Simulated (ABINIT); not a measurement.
## How the form of the self-energy moves the gap of Al2O3 (R-3)

Wanted: the gap of Al2O3 (R-3) under several approximations, with cost.

Main program and level: ABINIT 10.8.3; LDA and many-body steps on it, plane waves.

Most raw output is cut from this account.

## 1. Starting point

The structure is trigonal, space group R-3 (No. 148). The conventional cell has a = 4.798 Å, b = 4.798 Å, c = 13.388 Å, α = 90.00°, β = 90.00°, γ = 120.00°. Nearest to Al lie 6 O at 1.91 Å. Al has 6 O at 1.92 Å nearest. Al has 6 O at 1.83 to 2.00 Å nearest. O has 4 Al at 1.83 to 2.00 Å nearest. Farther neighbours and most contacts between anions are not listed.

The cell and positions are those that the Materials Project relaxed with its own functionals (PBE, PBE+U or r2SCAN), kept fixed. This is not the form that Al2O3 usually takes at ambient conditions.

## 2. Empty states on the mesh, 2×2×2 mesh, 99 bands

This step: ABINIT 10.8.3; DFT, LDA, plane waves, norm-conserving pseudopotentials.

The sums over transitions need many empty states on a uniform mesh; this step solves for them.

run.abi reads:

```
acell 3*1.0 Angstrom
rprim 
  2.398800013908 1.384947833785 4.462708699993
  -2.398800013908 1.384947833785 4.462708699993
  0.000000000000 -2.769895667501 4.462708700014
ntypat 2
znucl 13 8
natom 10
typat 1 1 1 1 2 2 2 2 2 2
xred 
  0.000000000000 0.000000000000 0.000000000000
  0.500000000000 0.500000000000 0.500000000000
  0.693198150000 0.693198150000 0.693198150000
  0.306801850000 0.306801850000 0.306801850000
  0.396037710000 0.107972520000 0.720361470000
  0.892027480000 0.279638530000 0.603962290000
  0.279638530000 0.603962290000 0.892027480000
  0.720361470000 0.396037710000 0.107972520000
  0.107972520000 0.720361470000 0.396037710000
  0.603962290000 0.892027480000 0.279638530000
pp_dirpath "pseudos"
pseudos "Al.upf, O.upf"
ecut 36
ngkpt 2 2 2
nshiftk 1
shiftk 0 0 0
kptopt 1
chksymbreak 0
iscf -2
irdden 1
istwfk *1
nband 99
nbdbuf 8
tolwfr 1e-09
nstep 60
prtvol 0
indata_prefix "in"
outdata_prefix "out"
tmpdata_prefix "tmp"
```

Run with:

```console
$ OMP_NUM_THREADS=1 mpirun -n 4 abinit run.abi > log
```

The job ended after 37 s (4 MPI ranks of Arm Neoverse N1, shared host; peak memory 0.35 GiB; 2.4 min of CPU time).

This step gave:

| Quantity | Value |
| --- | --- |
| gap | 6.045 eV |
| k of the valence top | 0, 0, 0 |
| k of the conduction bottom | 0, 0, 0 |
| least direct gap | 6.045 eV |
| k points computed | 4 |
| lowest point of the top converged band, above the valence top | 41.36 eV |

On this mesh the gap is 6.045 eV.

The density comes from a self-consistent run that is not shown.

## 3. Screening, 2×2×2 mesh, 91 bands, screening to 122.5 eV

The RPA dielectric matrix is built and inverted for each q.

This step: RPA screening on LDA, plane waves, norm-conserving pseudopotentials.

Changes to run.abi since step 2:

```diff
@@ -28,10 +28,11 @@
 chksymbreak 0
-iscf -2
-irdden 1
 istwfk *1
-nband 99
-nbdbuf 8
-tolwfr 1e-09
-nstep 60
-prtvol 0
+occopt 1
+irdwfk 1
+optdriver 3
+nband 91
+ecuteps 4.5
+inclvkb 2
+awtr 1
+symchi 1
 indata_prefix "in"
```

The job ended after 42 s (4 MPI ranks; peak memory 1.2 GiB).

Numbers from this step:

| Property | Result |
| --- | --- |
| ε∞ with local fields, on this mesh, along the program's q direction | 3.026 |
| the same without local fields | 3.265 |
| plasma frequency | 27.28 eV |
| plane waves in the screening matrix | 285 |

Local fields lower ε∞ by 7 %. On a Γ-centred mesh this coarse the value itself is usually too large, while a short band sum pulls it down.

## 4. G0W0, Godby-Needs plasmon pole

The self-energy is evaluated for the states that the input lists, and the levels follow from it, in one-shot runs by the linearised quasiparticle equation.

This step: G0W0 on LDA, plane waves, norm-conserving pseudopotentials.

Changes to run.abi since step 3:

```diff
@@ -31,8 +31,15 @@
 irdwfk 1
-optdriver 3
+optdriver 4
 nband 91
+gwcalctyp 0
+ecutsigx 36
+symsigma 1
+nkptgw 1
+kptgw 
+  0.0000000000 0.0000000000 0.0000000000
+bdgw 
+  23 26
 ecuteps 4.5
-inclvkb 2
-awtr 1
-symchi 1
+irdscr 1
+ppmodel 1
 indata_prefix "in"
```

Wall time 6.5 s (4 MPI ranks); peak memory 0.78 GiB.

Numbers from this step:

```yaml
g0w0_gap_on_the_points_computed: 8.476 eV
starting_gap_on_the_mesh: 6.045 eV
k_of_the_valence_top: 0, 0, 0
k_of_the_conduction_bottom: 0, 0, 0
z_at_the_valence_top: 0.82
z_at_the_conduction_bottom: 0.859
least_direct_g0w0_gap_on_the_computed_points: 8.476 eV
```

The gap on the mesh goes from 6.04 eV to 8.48 eV, a correction of +2.43 eV.

## 5. G0W0, Hybertsen-Louie plasmon pole

Changes to run.abi since step 4:

```diff
@@ -43,3 +43,3 @@
 irdscr 1
-ppmodel 1
+ppmodel 2
 indata_prefix "in"
```

The job ended after 6.4 s (4 MPI ranks; peak memory 0.77 GiB).

This step gave:

```yaml
g0w0_gap_on_the_points_computed: 8.625 eV
starting_gap_on_the_mesh: 6.045 eV
k_of_the_valence_top: 0, 0, 0
k_of_the_conduction_bottom: 0, 0, 0
z_at_the_valence_top: 0.873
z_at_the_conduction_bottom: 0.892
least_direct_g0w0_gap_on_the_computed_points: 8.625 eV
```

Against G0W0 in ABINIT (2×2×2 mesh, 91 bands, screening to 122.5 eV, Godby-Needs plasmon pole), the gap moves by +0.149 eV.

## 6. G0W0, von der Linden-Horsch plasmon pole

Changes to run.abi since step 5:

```diff
@@ -43,3 +43,3 @@
 irdscr 1
-ppmodel 2
+ppmodel 3
 indata_prefix "in"
```

Elapsed: 5.7 s, on 4 MPI ranks; peak memory 0.63 GiB.

Numbers from this step:

```yaml
g0w0_gap_on_the_points_computed: 8.555 eV
starting_gap_on_the_mesh: 6.045 eV
k_of_the_valence_top: 0, 0, 0
k_of_the_conduction_bottom: 0, 0, 0
least_direct_g0w0_gap_on_the_computed_points: 8.555 eV
```

Against G0W0 in ABINIT (2×2×2 mesh, 91 bands, screening to 122.5 eV, Godby-Needs plasmon pole), the gap moves by +0.079 eV.

## 7. G0W0, Engel-Farid plasmon pole

Changes to run.abi since step 6:

```diff
@@ -43,3 +43,3 @@
 irdscr 1
-ppmodel 3
+ppmodel 4
 indata_prefix "in"
```

Run time: 5.7 s. Hardware: 4 MPI ranks; peak memory 0.62 GiB; 22 s of CPU time.

This step gave:

| Property | Result |
| --- | --- |
| G0W0 gap on the points computed | 8.454 eV |
| starting gap on the mesh | 6.045 eV |
| k of the valence top | 0, 0, 0 |
| k of the conduction bottom | 0, 0, 0 |
| least direct G0W0 gap on the computed points | 8.454 eV |

Against G0W0 in ABINIT (2×2×2 mesh, 91 bands, screening to 122.5 eV, Godby-Needs plasmon pole), the gap moves by −0.022 eV.

## 8. One-shot SEX

This step: one-shot SEX on LDA, plane waves, norm-conserving pseudopotentials.

Changes to run.abi since step 7:

```diff
@@ -33,3 +33,3 @@
 nband 91
-gwcalctyp 0
+gwcalctyp 6
 ecutsigx 36
@@ -43,3 +43,2 @@
 irdscr 1
-ppmodel 4
 indata_prefix "in"
```

Wall time 3.8 s (4 MPI ranks); peak memory 0.59 GiB; 15 s of CPU time.

This step gave:

```yaml
quasiparticle_gap_on_the_points_computed: 7.607 eV
starting_gap_on_the_mesh: 6.045 eV
k_of_the_valence_top: 0, 0, 0
k_of_the_conduction_bottom: 0, 0, 0
least_direct_quasiparticle_gap_on_the_computed_points: 7.607 eV
```

Against G0W0 in ABINIT (2×2×2 mesh, 91 bands, screening to 122.5 eV, Godby-Needs plasmon pole), the gap moves by −0.869 eV.

## 9. One-shot COHSEX

This step: one-shot COHSEX on LDA, plane waves, norm-conserving pseudopotentials.

Changes to run.abi since step 8:

```diff
@@ -33,3 +33,3 @@
 nband 91
-gwcalctyp 6
+gwcalctyp 7
 ecutsigx 36
```

Elapsed: 3.8 s, on 4 MPI ranks; peak memory 0.59 GiB; 15 s of CPU time.

Numbers from this step:

* quasiparticle gap on the points computed: 9.802 eV
* starting gap on the mesh: 6.045 eV
* k of the valence top: 0, 0, 0
* k of the conduction bottom: 0, 0, 0
* least direct quasiparticle gap on the computed points: 9.802 eV

Against G0W0 in ABINIT (2×2×2 mesh, 91 bands, screening to 122.5 eV, Godby-Needs plasmon pole), the gap moves by +1.326 eV.

## 10. One-shot Hartree-Fock

This step: one-shot Hartree-Fock on LDA, plane waves, norm-conserving pseudopotentials.

Changes to run.abi since step 9:

```diff
@@ -32,4 +32,4 @@
 optdriver 4
-nband 91
-gwcalctyp 7
+nband 28
+gwcalctyp 5
 ecutsigx 36
@@ -41,4 +41,4 @@
   23 26
-ecuteps 4.5
-irdscr 1
+ixc_sigma 40
+fftgw 31
 indata_prefix "in"
```

Elapsed: 3.9 s, on 4 MPI ranks; peak memory 0.65 GiB; 15 s of CPU time.

Numbers from this step:

```
quasiparticle gap on the points computed              : 16.34 eV
starting gap on the mesh                              : 6.045 eV
k of the valence top                                  : 0, 0, 0
k of the conduction bottom                            : 0, 0, 0
least direct quasiparticle gap on the computed points : 16.34 eV
```

Against G0W0 in ABINIT (2×2×2 mesh, 91 bands, screening to 122.5 eV, Godby-Needs plasmon pole), the gap moves by +7.861 eV.

## 11. Screening, 2×2×2 mesh, 91 bands, screening to 122.5 eV

This step: RPA screening on LDA, plane waves, norm-conserving pseudopotentials.

Changes to run.abi since step 10:

```diff
@@ -31,14 +31,14 @@
 irdwfk 1
-optdriver 4
-nband 28
-gwcalctyp 5
-ecutsigx 36
-symsigma 1
-nkptgw 1
-kptgw 
-  0.0000000000 0.0000000000 0.0000000000
-bdgw 
-  23 26
-ixc_sigma 40
-fftgw 31
+optdriver 3
+nband 91
+ecuteps 4.5
+inclvkb 2
+awtr 1
+symchi 1
+gwcalctyp 2
+nfreqre 16
+freqremax 40 eV
+nfreqim 8
+spmeth 1
+nomegasf 120
 indata_prefix "in"
```

The job ended after 49 s (4 MPI ranks; peak memory 1.6 GiB).

This step gave:

```yaml
eps_infinity_with_local_fields_on_this_mesh_along_the_program_s_q_direction: 3.040
the_same_without_local_fields: 3.279
plasma_frequency: 27.28 eV
plane_waves_in_the_screening_matrix: 285
```

## 12. G0W0, contour deformation

This step: G0W0 on LDA, plane waves, norm-conserving pseudopotentials.

Changes to run.abi since step 11:

```diff
@@ -31,14 +31,14 @@
 irdwfk 1
-optdriver 3
+optdriver 4
 nband 91
+gwcalctyp 2
+ecutsigx 36
+symsigma 1
+nkptgw 1
+kptgw 
+  0.0000000000 0.0000000000 0.0000000000
+bdgw 
+  23 26
 ecuteps 4.5
-inclvkb 2
-awtr 1
-symchi 1
-gwcalctyp 2
-nfreqre 16
-freqremax 40 eV
-nfreqim 8
-spmeth 1
-nomegasf 120
+irdscr 1
 indata_prefix "in"
```

Run time: 5.6 s. Hardware: 4 MPI ranks; peak memory 0.6 GiB; 22 s of CPU time.

Numbers from this step:

```yaml
g0w0_gap_on_the_points_computed: 8.492 eV
starting_gap_on_the_mesh: 6.045 eV
k_of_the_valence_top: 0, 0, 0
k_of_the_conduction_bottom: 0, 0, 0
least_direct_g0w0_gap_on_the_computed_points: 8.492 eV
```

Against G0W0 in ABINIT (2×2×2 mesh, 91 bands, screening to 122.5 eV, Godby-Needs plasmon pole), the gap moves by +0.016 eV.

## 13. Screening, 2×2×2 mesh, 91 bands, screening to 122.5 eV

This step: RPA screening on LDA, plane waves, norm-conserving pseudopotentials.

Changes to run.abi since step 12:

```diff
@@ -31,14 +31,11 @@
 irdwfk 1
-optdriver 4
+optdriver 3
 nband 91
-gwcalctyp 2
-ecutsigx 36
-symsigma 1
-nkptgw 1
-kptgw 
-  0.0000000000 0.0000000000 0.0000000000
-bdgw 
-  23 26
 ecuteps 4.5
-irdscr 1
+inclvkb 2
+awtr 1
+symchi 1
+gwcalctyp 1
+nfreqre 0
+nfreqim 16
 indata_prefix "in"
```

Elapsed: 67 s, on 4 MPI ranks; peak memory 1.3 GiB; 4.5 min of CPU time.

This step gave:

```yaml
eps_infinity_with_local_fields_on_this_mesh_along_the_program_s_q_direction: 3.026
the_same_without_local_fields: 3.265
plasma_frequency: 27.28 eV
plane_waves_in_the_screening_matrix: 285
```

## 14. G0W0, analytic continuation

This step: G0W0 on LDA, plane waves, norm-conserving pseudopotentials.

Changes to run.abi since step 13:

```diff
@@ -31,11 +31,16 @@
 irdwfk 1
-optdriver 3
+optdriver 4
 nband 91
+gwcalctyp 1
+ecutsigx 36
+symsigma 1
+nkptgw 1
+kptgw 
+  0.0000000000 0.0000000000 0.0000000000
+bdgw 
+  23 26
 ecuteps 4.5
-inclvkb 2
-awtr 1
-symchi 1
-gwcalctyp 1
-nfreqre 0
-nfreqim 16
+irdscr 1
+nomegasi 12
+omegasimax 25 eV
 indata_prefix "in"
```

Wall time 7.2 s (4 MPI ranks); peak memory 0.84 GiB.

This step gave:

* G0W0 gap on the points computed: 8.421 eV
* starting gap on the mesh: 6.045 eV
* k of the valence top: 0, 0, 0
* k of the conduction bottom: 0, 0, 0
* least direct G0W0 gap on the computed points: 8.421 eV

Against G0W0 in ABINIT (2×2×2 mesh, 91 bands, screening to 122.5 eV, Godby-Needs plasmon pole), the gap moves by −0.055 eV.

## 15. Side by side

Times are wall times on 4 MPI ranks of Arm Neoverse N1, shared host, good to a factor of about two. A run's time includes the screening step that it read.

| run | mesh | bands | screening cutoff (eV) | DFT gap (eV) | gap on the mesh (eV) | direct (eV) | ε∞ used | time |
| --- | --- | --- | --- | --- | --- | --- | --- | --- |
| G0W0, Godby-Needs plasmon pole | 2×2×2 | 91 | 122.5 | 6.045 | 8.476 | 8.476 | 3.03 | 49 s |
| G0W0, Hybertsen-Louie plasmon pole | 2×2×2 | 91 | 122.5 | 6.045 | 8.625 | 8.625 | 3.03 | 49 s |
| G0W0, von der Linden-Horsch plasmon pole | 2×2×2 | 91 | 122.5 | 6.045 | 8.555 | 8.555 | 3.03 | 48 s |
| G0W0, Engel-Farid plasmon pole | 2×2×2 | 91 | 122.5 | 6.045 | 8.454 | 8.454 | 3.03 | 48 s |
| one-shot SEX | 2×2×2 | 91 | 122.5 | 6.045 | 7.607 | 7.607 | 3.03 | 46 s |
| one-shot COHSEX | 2×2×2 | 91 | 122.5 | 6.045 | 9.802 | 9.802 | 3.03 | 46 s |
| one-shot Hartree-Fock | 2×2×2 | - | - | 6.045 | 16.337 | 16.337 | - | 3.9 s |
| G0W0, contour deformation | 2×2×2 | 91 | 122.5 | 6.045 | 8.492 | 8.492 | 3.04 | 55 s |
| G0W0, analytic continuation | 2×2×2 | 91 | 122.5 | 6.045 | 8.421 | 8.421 | 3.03 | 75 s |

## 16. Results

```
G0W0, Godby-Needs plasmon pole           : 8.476 eV
G0W0, Hybertsen-Louie plasmon pole       : 8.625 eV
G0W0, von der Linden-Horsch plasmon pole : 8.555 eV
G0W0, Engel-Farid plasmon pole           : 8.454 eV
one-shot SEX                             : 7.607 eV
one-shot COHSEX                          : 9.802 eV
one-shot Hartree-Fock                    : 16.337 eV
G0W0, contour deformation                : 8.492 eV
G0W0, analytic continuation              : 8.421 eV
known limits                             : not at the basis limit; coarse k mesh
```

**Reading.** G0W0, Hybertsen-Louie plasmon pole: +0.149 eV against G0W0, Godby-Needs plasmon pole. G0W0, von der Linden-Horsch plasmon pole: +0.079 eV against G0W0, Godby-Needs plasmon pole. G0W0, Engel-Farid plasmon pole: −0.022 eV against G0W0, Godby-Needs plasmon pole. One-shot SEX: −0.869 eV against G0W0, Godby-Needs plasmon pole. One-shot COHSEX: +1.326 eV against G0W0, Godby-Needs plasmon pole. One-shot Hartree-Fock: +7.861 eV against G0W0, Godby-Needs plasmon pole. G0W0, contour deformation: +0.016 eV against G0W0, Godby-Needs plasmon pole. G0W0, analytic continuation: −0.055 eV against G0W0, Godby-Needs plasmon pole. Bare exchange alone opens the gap to 16.34 eV; against G0W0, correlation takes back 7.86 eV. Static COHSEX lies above G0W0: it lacks the factor Z and overstates the Coulomb hole of the filled states. Bands and cutoff are finite, so the gap is not at the basis limit. The miss can reach some tenths of an eV and take either sign; the mesh is an error of its own. In the G0W0 runs levels were corrected at 1 k point alone, so a gap called «on the mesh» is the least over those, and an edge elsewhere would be missed. The 2×2×2 mesh is coarse for this cell, which bears on the long-range parts of exchange and screening.

[Paths, hosts, dates, memory and timing lines, banners, echoed tables and standing remarks are left out of the program output.]

[Logs are printed without paths, hosts, clocks, repeated set-up lines and the standing remarks that a program may print on its own settings, such as how far it seeks lower states.]

[Runs of the session that timed out or met a known fault of the program may be left out.]

[Hosts, paths, dates, database ids (printed as entryN), source tags and the programs' standing remarks are cut or masked in the printed files.]

[G0W0 gaps are taken among the corrected bands and points alone; a level outside them can change the order at an edge.]

[Where the unnamed code stands beside ABINIT at settings called matched, ABINIT's density can come from a denser mesh and the files from another edition; pairs whose starting gaps differed by over 0.03 eV were left out, so agreement reads better than it is.]
